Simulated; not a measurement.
# Lattice dynamics of SiRh (Pm-3m), part 2 of 2

Task: relax SiRh (Pm-3m), then find its harmonic phonons.

DFT PBEsol, scalar-relativistic, plane waves, PAW; PAW set soft_1.

So far. Step 3 (Tight relaxation): The forces vanish by symmetry and the pressure is 0.000 GPa, within the tolerances set. The cell now holds 12.80 Å³/atom. Step 4 (Zone-centre response): Before it was imposed, the acoustic sum rule was missed by 4.7e-5 eV/Å². Small misses are needed for a sound result but don't prove that mesh and cutoff are converged. The lowest optical mode is real, 195 cm⁻¹. The relaxed cell has a = 2.947 Å (conventional setting).

## Step 5: Phonons on a q mesh

Stability and thermal properties need the whole zone. Linear response on a 4×4×4 q mesh gives force constants as far as a supercell of that size would.

input.yaml reads:

```yaml
crystal:
  lattice:
    - [2.9472507572, 0.0, 0.0]
    - [0.0, 2.9472507572, 0.0]
    - [0.0, 0.0, 2.9472507572]
  atoms:
    - { symbol: Si, position: [0.5, 0.5, 0.5] }
    - { symbol: Rh, position: [0.0, 0.0, 0.0] }
kpoints:
  mp_grid: { grid: [16, 16, 16] }
hamiltonian:
  xc: pbesol
  pseudopotentials: { kind: paw, paw: { folder: soft_1 }, xc_functional: pbe }
scf:
  occupations: { method: methfessel_paxton, width: 0.2 }
output:
  eigenvalues: true
phonons:
  method: dfpt
  qmesh: [4, 4, 4]
  temperatures: { t_max: 1000, t_step: 50 }
  qpath:
    path:
      - [[0.0, 0.0, 0.0], [0.0, 0.5, 0.0], [0.5, 0.5, 0.0], [0.0, 0.0, 0.0], [0.5, 0.5, 0.5], [0.0, 0.5, 0.0]]
      - [[0.5, 0.5, 0.5], [0.5, 0.5, 0.0]]
    npoints: 10
```

Command:

```bash
> dft run input.yaml --threads 4 --pin off --max-ram 10240MiB --backend cpu --events-out ev --progress --plain --runs-dir out
```

Numbers of over 12 decimals in the logs are rounded to 6 here.

Log:

```text
[...]
Crystal: 2 atoms, lattice volume = 25.601 Å³
Basis set: ecut = 420 eV, 485 PW (Γ), exchange–correlation on 40×40×40 points (8 copies of the dense FFT grid, shifted against one another)
Bands: 15, of which v1, the nominal top of the filled ones, is band 11 counted from 1 (10 counted from 0)
Symmetry: 48 space group operations
k-points: 165 of 4096
[...]
SCF iter   1: F=—  HF=-6962.338313 eV  |F-HF|=—  |Δ(HF+E_count)|=         —  Δρ=1.16e-1  dr2=4.27e0  ethr=3.10e-3  ⟨swp⟩=4.6  Hψ=12500  notcnv=0
[...]
SCF iter   8: F=-6961.514158 eV  HF=-6961.514158 eV  |F-HF|=3.64e-12  |Δ(HF+E_count)|=  5.46e-11  S|Δr|=    0.00e0  Δρ=1.16e-7  dr2=1.73e-12  ethr=1.00e-12  ⟨swp⟩=5.6  Hψ=9935  notcnv=0
SCF 1 converged in 8 iterations: F = -6961.514158 eV  dr2 = 1.73e-12
[...]
phonons: the bands overlap, so this run is a metal and interpolates without the dipole-dipole term. If the crystal is really an insulator or semiconductor, its LO-TO splitting is missing
NSCF: frozen V_eff on 165 k-points
[...]
DFPT response loops at q = (0, 0, 0) (fractional): preconditioner auto → Kerker (q_TF=auto, 2.640 Å⁻¹) (partly filled bands, converged f_vac=0.000); β = 1.00, the filter's whole step (`scf.mixing.beta` (0.50) is not read by the response loops under this deck's `scf.mixing.preconditioner`; to damp them name `kerker` or `kerker_dos`, under which they read `scf.mixing.beta`, and type it under 1.00, their step now; both keys bind the ground state too); Broyden in place of MSR1
[...]
SCF converged after 8 iterations
[...]
Free energy (F): -6961.514158 eV
[...]
Internal energy: -6961.510690 eV  (E = F + TS)
E sigma→0 (E₀):  -6961.513291 eV
Entropy (-TS):   -0.003468 eV (-1.734 meV/atom)
Fermi energy:    18.749871 eV
[...]
--- Band table (eV; the first three rows and the last of 165) ---
  k-point 0: bands = [... 7 lower, 16.7864, 16.7864, 16.7864, 21.0005, 21.0005, 21.0005, 27.3440, 27.3440]
  k-point 1: bands = [... 7 lower, 16.6671, 16.6671, 16.7958, 20.6709, 21.1773, 21.1773, 27.2044, 27.5867]
  k-point 2: bands = [... 7 lower, 16.3658, 16.3658, 16.8230, 19.9262, 21.6525, 21.6525, 26.8207, 27.9554]
  k-point 164: bands = [... 7 lower, 15.2856, 18.2197, 18.2197, 20.9382, 20.9382, 20.9382, 23.7370, 23.7370]
--- Phonons (Γ-DFPT): 2 representative perturbations + reference (Σ response iterations 7) ---
  ASR residual: 5.183e-5 → 0.000e0 eV/Å²; symmetrization residual: 8.425e-7 eV/Å²
  ASR residual per site (eV/Å²): 5.18e-5 1.12e-5
  Γ frequencies (cm⁻¹): 0.00 0.00 0.00 195.30 195.30 195.30
--- Phonons (arbitrary-q DFPT): 10 irreducible q on the 4×4×4 mesh ---
  q = [0.0000, 0.0000, 0.0000] (star 1, of the zone-centre solve; hermiticity 5.44e-7, symmetrization 1.01e-12): -0.00 -0.00 0.00 195.30 195.30 195.30
  q = [0.0000, 0.0000, 0.2500] (star 6, 4 solved perturbations in 4032 linear systems a pass and spin channel, the states on 1296 of 4096 k-point pairs; hermiticity 1.49e-6, symmetrization 2.39e-13): -10.83 61.20 61.20 217.20 217.20 267.78
[...]
q = [0.0000, 0.2500, -0.5000] (star 12, 6 solved perturbations on 1296 of 4096 k-point pairs; hermiticity 9.92e-7, symmetrization 2.79e-7): -39.99 70.63 116.91 212.94 251.55 306.65
[...]
sum rule: each row above includes the acoustic sum rule's correction from the zone centre's row sums; it moved no ω² by more than (0.71 cm⁻¹)²
  mesh force constants: q→R imaginary residual 2.04e-18; ASR residual 5.183e-5 → 0.000e0 eV/Å²; symmetrization residual 5.329e-15 eV/Å²
  interpolated dispersion: 62 rows × 6 modes
  density of states and harmonic sums: on the 24×24×24 q-mesh, interpolated from the force constants of a 4×4×4 supercell (no non-analytic term)
  largest difference from the sums on the solved wave vectors: F 3.58e-2 eV, S 4.20e-5 and C_V 6.19e-6 eV/K
  zero-point energy: 0.055763 eV/cell   skipped modes (ω ≤ 0): 427, of them read as no rigid motion or as one in doubt: 424 (1.025e0 modes/cell left out, lowest -117.13 cm⁻¹)   left out of the sums: 1.71e-1 of the cell's modes: C_V's classical limit lies that fraction below 3 k_B per atom; for a crystal, a wire or a layer, F and S can be off by more, and a phonons.interpolated_qmesh denser along its periods is the remedy for the sampling
```

The job ended after 5.2 min (4 threads of Arm Neoverse V1, shared host; peak memory 2.2 GiB).

Numbers from this step:

```
sum-rule residual before enforcement                    : 5.18e-5 eV/Å²
lowest frequency on the path                            : -117.0 cm⁻¹
highest frequency on the path or at a solved wavevector : 355 cm⁻¹
lowest mode on the q mesh (acoustic modes at Γ apart)   : -117.0 cm⁻¹
```

Frequencies (cm⁻¹) solved at each irreducible wavevector; negative means imaginary. Frequencies by wavevector, by row:

```
q in reciprocal lattice units  star  mode 1  mode 2  mode 3  mode 4  mode 5  mode 6
                        0 0 0     1       0       0       0   195.3   195.3   195.3
                     0 0 0.25     6   -10.8    61.2    61.2   217.2   217.2   267.8
                     0 0 -0.5     3    58.2    58.2   111.5   243.5   243.5     355
                  0 0.25 0.25    12   -91.1    11.4    76.2   213.8   228.6   298.7
                  0 0.25 -0.5    12     -40    70.6   116.9   212.9   251.6   306.6
                  0 -0.5 -0.5     3    79.2    79.2    82.7   183.5   244.7   244.7
               0.25 0.25 0.25     8    -117    -117     7.8   242.7   242.7   270.5
               0.25 0.25 -0.5    12   -86.8    69.9   123.3   222.6   261.3     288
               0.25 -0.5 -0.5     6    65.7    93.6    93.6   235.5   266.4   266.4
               -0.5 -0.5 -0.5     1   115.1   115.1   115.1   284.9   284.9   284.9
```

Interpolated from a 4×4×4 q mesh. The phonon branches at the labelled points (cm⁻¹):

```
    point  branch 1  branch 2  branch 3  branch 4  branch 5  branch 6
        Γ         0         0         0       195       195       195
  halfway       -11        61        61       217       217       268
        X        58        58       112       244       244       355
  halfway       -40        71       117       213       252       307
        M        79        79        83       184       245       245
  halfway       -91        11        76       214       229       299
        Γ         0         0         0       195       195       195
  halfway      -117      -117         8       243       243       270
        R       115       115       115       285       285       285
  halfway       -87        70       123       223       261       288
        X        58        58       112       244       244       355
jump to R       115       115       115       285       285       285
  halfway        66        94        94       236       266       266
        M        79        79        83       184       245       245
```

The phonon branches as a text plot (rows in cm⁻¹):

```
    345 |      ****                                    ***
    326 |     *    *                                  *
    306 |                  ***                       *
    286 |    *      *     *   *              ********     **
    266 |   *        **  *           ********    ****      ***
    247 |      **************  *        ****      *  *****  * ***
    227 |  * **   **         *  *   *  *           *****     *
    208 | ***       *     ******** ****                       *
    188 |*           *****       ***                           **
    168 |
    148 |
    129 |          *                                ****
    109 |      **** **                      ********    *****
     90 |             ****                 **    ***       * ****
     70 |   ***   ***************   *    **         **      ****
     50 |  * * ***   *     **  *** * **               ****
     30 | *                   *  *                *
     11 |**                  *         **
     -9 |  **             *       *
    -28 |         * *            * *       *           *
    -48 |          *                *
    -68 |                  **   *                  *  *
    -88 |                    ***     **  **         **
   -107 |                              **
         Γ      X      M          Γ            R        X|R     M
```

The phonon density of states has structure finer than the step of the table below, so its rows give means over 20 cm⁻¹, whole bins alone (the curve runs from -118 to 358 cm⁻¹). Peaks (cm⁻¹: height): -82.5: 0.0145, 67.5: 0.0373, 222.5: 0.0457, 247.5: 0.0474, 277.5: 0.0294.

Tetrahedra on a 24×24×24 mesh, mean over bins of 5 cm-1. Interpolated from a 4×4×4 q mesh. Phonon density of states against wavenumber; means over each step:

```
wavenumber (cm⁻¹)  phonon density of states (1/cm⁻¹/cell)
             -100                                 0.00843
              -80                                  0.0139
              -60                                  0.0123
              -40                                 0.00826
              -20                                 0.00484
                0                                 0.00477
               20                                 0.00570
               40                                  0.0101
               60                                  0.0275
               80                                  0.0244
              100                                  0.0198
              120                                 0.00875
              140                                  8.8e-6
              160                                       0
              180                                  6.5e-4
              200                                  0.0122
              220                                  0.0355
              240                                  0.0319
              260                                  0.0256
              280                                  0.0226
              300                                  0.0131
              320                                 0.00574
              340                                 0.00248
```

The partial phonon density of states has structure finer than the step of the table below, so its rows give means over 20 cm⁻¹, whole bins alone (the curve runs from -127 to 374 cm⁻¹). Peaks (cm⁻¹: height): Rh -76.3: 0.0150, 68.7: 0.0331, 103.4: 0.0222; Si 220.0: 0.0391, 248.4: 0.0398, 273.6: 0.0267.

Phonopy on the run's constants, 19x19x19 mesh, Gaussian sigma 3.6 cm-1. Interpolated from a 4×4×4 q mesh. Partial phonon density of states against wavenumber; means over each step; values in 1/cm⁻¹/cell:

```
wavenumber (cm⁻¹)       Rh       Si
             -100  0.00848   3.7e-4
              -80   0.0135   6.0e-4
              -60   0.0115   4.8e-4
              -40  0.00984   3.6e-4
              -20  0.00317   1.5e-4
                0  0.00113   7.2e-5
               20  0.00639   2.3e-4
               40  0.00976   3.9e-4
               60   0.0273   7.7e-4
               80   0.0251   9.7e-4
              100   0.0179  0.00106
              120  0.00826   5.6e-4
              140   5.7e-5   6.3e-6
              160        0        0
              180   6.5e-6   7.9e-4
              200   8.1e-4   0.0116
              220  0.00176   0.0331
              240  0.00140   0.0306
              260   9.6e-4   0.0249
              280   6.6e-4   0.0220
              300   3.4e-4   0.0126
              320   9.6e-5  0.00560
              340   2.1e-5  0.00249
              360        0   2.7e-4
```

Second derivatives of the energy by pair, one row for each kind of neighbour of each atom listed. Each entry sums the pair over the periodic images of the supercell that the q mesh stands for, and in a polar crystal it holds the long-range dipole part too. Force constants by pair, by row:

```
atom  neighbour  distance (Å)  third of the trace (eV/Å²)  along the pair's line (eV/Å²)
 Si1     itself             0                       6.406                              –
 Si1         Rh         2.552                     -0.2641                         -1.281
 Si1         Si         2.947                     -0.1304                        -0.8952
 Si1         Si         4.168                     -0.0708                        -0.2667
 Si1         Rh         4.887                     -0.0482                        -0.1591
 Si1         Si         5.105                     -0.2503                        -0.6647
 Si1         Si         5.895                      0.0087                         0.0268
 Si1         Rh         6.423                       0.012                        -0.0312
 Si1         Si          6.59                      0.0066                         0.0192
 Rh2     itself             0                        1.73                              –
 Rh2         Si         2.552                     -0.2641                         -1.281
 Rh2         Rh         2.947                     -0.2612                        -0.8503
 Rh2         Rh         4.168                     -0.0018                        -0.5237
 Rh2         Si         4.887                     -0.0482                        -0.1591
 Rh2         Rh         5.105                      0.0458                         0.3208
 Rh2         Rh         5.895                       0.895                          2.239
 Rh2         Si         6.423                       0.012                        -0.0312
 Rh2         Rh          6.59                      0.0471                         0.1463
```

Symmetry leaves 10 wavevectors to solve. The lowest mode among them, the acoustic zeros apart, lies at q = (0.25, 0.25, 0.25) and is imaginary, 117.0i cm⁻¹, so the energy falls along it.

## Step 6: Another isotope

An isotope changes the mass and not the force constants, so no new electronic calculation is needed; the shifts show which modes move this element.

The same force constants with the mass of Si changed from 28.085 to 29.974 u (phonopy, no LO-TO term). Both lists are sorted by frequency; levels can cross, so a row need not hold one and the same mode. Modes under 3 cm⁻¹ are left out. Isotope shifts, by row:

```
          q  rank  natural mass (cm⁻¹)  changed mass (cm⁻¹)
      0 0 0     4                195.3                190.4
      0 0 0     5                195.3                190.4
      0 0 0     6                195.3                190.4
   0 0 0.25     1               -10.83               -10.82
   0 0 0.25     2                 61.2                61.07
   0 0 0.25     3                 61.2                61.07
   0 0 0.25     4                217.2                210.7
   0 0 0.25     5                217.2                210.7
   0 0 0.25     6                267.8                259.2
   0 0 -0.5     1                58.17                58.17
   0 0 -0.5     2                58.17                58.17
   0 0 -0.5     3                111.5                111.5
   0 0 -0.5     4                243.5                235.7
   0 0 -0.5     5                243.5                235.7
   0 0 -0.5     6                  355                343.6
0 0.25 0.25     1               -91.08               -90.78
0 0.25 0.25     2                11.39                11.38
0 0.25 0.25     3                76.18                76.11
0 0.25 0.25     4                213.8                207.1
0 0.25 0.25     5                228.6                  222
0 0.25 0.25     6                298.7                289.3
```

A mode of this element alone would shift by -3.20 %. The highest zone-centre frequency without the field goes from 195.3 to 190.4 cm⁻¹ (-2.5 %). The product of the frequency ratios over all optical modes at Γ is 0.927; the product rule, (m/m′)^(3k/2) (M′/M)^(3/2) with k = 1 such atoms and M the mass of the cell, gives 0.927.

## Step 7: Summary of results

```json
{"space group after relaxation (within 0.01 Å)": "Pm-3m", "volume per atom": "12.8 Å³", "electronic character": "no gap on this mesh", "highest optical mode at the zone centre (no LO-TO term)": "195 cm⁻¹", "lowest optical zone-centre mode": "195 cm⁻¹", "lowest mode on the q mesh (acoustic modes at Γ apart)": "-117 cm⁻¹", "highest frequency on the path or at a solved wavevector": "355 cm⁻¹", "imaginary modes on the 4×4×4 q mesh": "yes"}
```

Modes are clearly imaginary (beyond 10i cm⁻¹) at 5 of the 10 irreducible wavevectors, most at q = (0.25, 0.25, 0.25) (117.0i cm⁻¹), so this structure is not a minimum of the energy. The optical modes at Γ form one degenerate level at 195 cm⁻¹. The highest mode in this list at Γ, 195.3 cm⁻¹, is mostly motion of Si (79 % of the kinetic energy). With no gap, or one that is small against the smearing, the frequencies hang on the k mesh and the smearing, most of all near Kohn anomalies. The phonon runs are without spin polarisation, although the cell has an odd electron count. The PAW files were made for PBE and serve the other functionals too. These are harmonic frequencies at zero temperature: anharmonic shifts, linewidths and thermal expansion are left out.

[Logs are printed without paths, hosts, clocks, repeated set-up lines and the standing remarks that a program may print on its own settings, such as how far it seeks lower states.]

[Hosts, paths, dates, database ids (printed as entryN), source tags and the programs' standing remarks are cut or masked in the printed files.]
